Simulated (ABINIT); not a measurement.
A series of runs on SiO2 (Quartz).

It takes space group P3_121 (No. 152, trigonal). The conventional cell has a = 4.916 Å, b = 4.916 Å, c = 5.409 Å, α = 90.00°, β = 90.00°, γ = 120.00°. Nearest to Si lie 4 O at 1.61 Å. Nearest to O lie 2 Si at 1.61 Å. Farther neighbours and most contacts between anions are not listed.

```xyz
9
Lattice="4.9158 0.0000 0.0000 -2.4579 4.2572 0.0000 0.0000 0.0000 5.4091" Properties=species:S:1:pos:R:3 pbc="T T T"
Si    2.6068    0.0000    1.8030
Si   -1.3034    2.2576    3.6061
Si    1.1545    1.9996    0.0000
O    -0.2994    1.7633    4.7654
O     1.0805    3.1163    1.1594
O    -0.7811    3.6348    2.9624
O     1.6768    0.6224    0.6437
O     2.1585    2.4939    4.2497
O     3.5384    1.1409    2.4467
```

The cell and positions come from the Crystallography Open Database and are kept as given unless a step says otherwise.

One G0W0 run on LDA (3×3×2 mesh, 201 bands, screening to 106.1 eV, Godby-Needs plasmon pole) corrected all points of the mesh. The rows give the lowest empty level at some of them and its correction, each set counted from its own valence top. Program: ABINIT 10.8.3.

```csv
k point,LDA level (eV),correction (eV)
Γ,5.801,2.942
"(0.333, 0.000, 0.000)",7.212,3.144
"(0.333, 0.000, 0.500)",8.408,3.333
"(0.333, 0.333, 0.000)",8.7,3.335
"(0.333, 0.333, 0.500)",8.898,3.536
```

Fit the values against the LDA level by a straight line and predict the withheld point, (0.000, 0.000, 0.500) (LDA level = 7.727). How good is the prediction?

Least squares: the means are x = 7.804 and y = 3.258 eV; Σ(x − x̄)(y − ȳ) = 1.119 and Σ(x − x̄)² = 6.726, so the slope is 0.1663.

correction: 1.960 +0.1663 x eV, with an r.m.s. residual of 0.056 eV. It predicts 3.245 eV; the run gave 3.206 eV, a miss of −0.039 eV, 7 % of the range of the series. The prediction is good.

A rigid shift has slope zero. Here the lowest empty band is stretched by 16.6 %, and over these points the correction spans 0.59 eV. The scatter about the line shows that the correction follows the character of each state, not its energy alone.

Limits: not at the basis limit; coarse k mesh.

Measured cost of this study's runs, whether or not they are used above (ABINIT, LDA, SiO2, 9 atoms, cutoff 36 Ha), all on 4 MPI ranks of Arm Neoverse V1, shared host:

| run | k-mesh | bands | screening cutoff | frequencies | wall time |
| --- | --- | --- | --- | --- | --- |
| SCF | 6×6×4 | – | – | – | 76 s |
| states at fixed density | 3×3×2 | 221 | – | – | 2.7 min |
| screening | 3×3×2 | 201 | 3.9 Ha | plasmon pole | 2 min |
| G0W0 self-energy | 3×3×2 | 201 | 3.9 Ha | plasmon pole | 4.7 min |

Each time is that of one step. Some steps read the files of earlier runs, which need not all be listed here.

[Paths, hosts, dates, memory and timing lines, banners, echoed tables and standing remarks are left out of the program output.]

[Logs are printed without paths, hosts, clocks, repeated set-up lines and the standing remarks that a program may print on its own settings, such as how far it seeks lower states.]

[Runs of the session that timed out or met a known fault of the program may be left out.]

[Hosts, paths, dates, database ids (printed as entryN), source tags and the programs' standing remarks are cut or masked in the printed files.]

[G0W0 gaps are taken among the corrected bands and points alone; a level outside them can change the order at an edge.]

[Where the unnamed code stands beside ABINIT at settings called matched, ABINIT's density can come from a denser mesh and the files from another edition; pairs whose starting gaps differed by over 0.03 eV were left out, so agreement reads better than it is.]
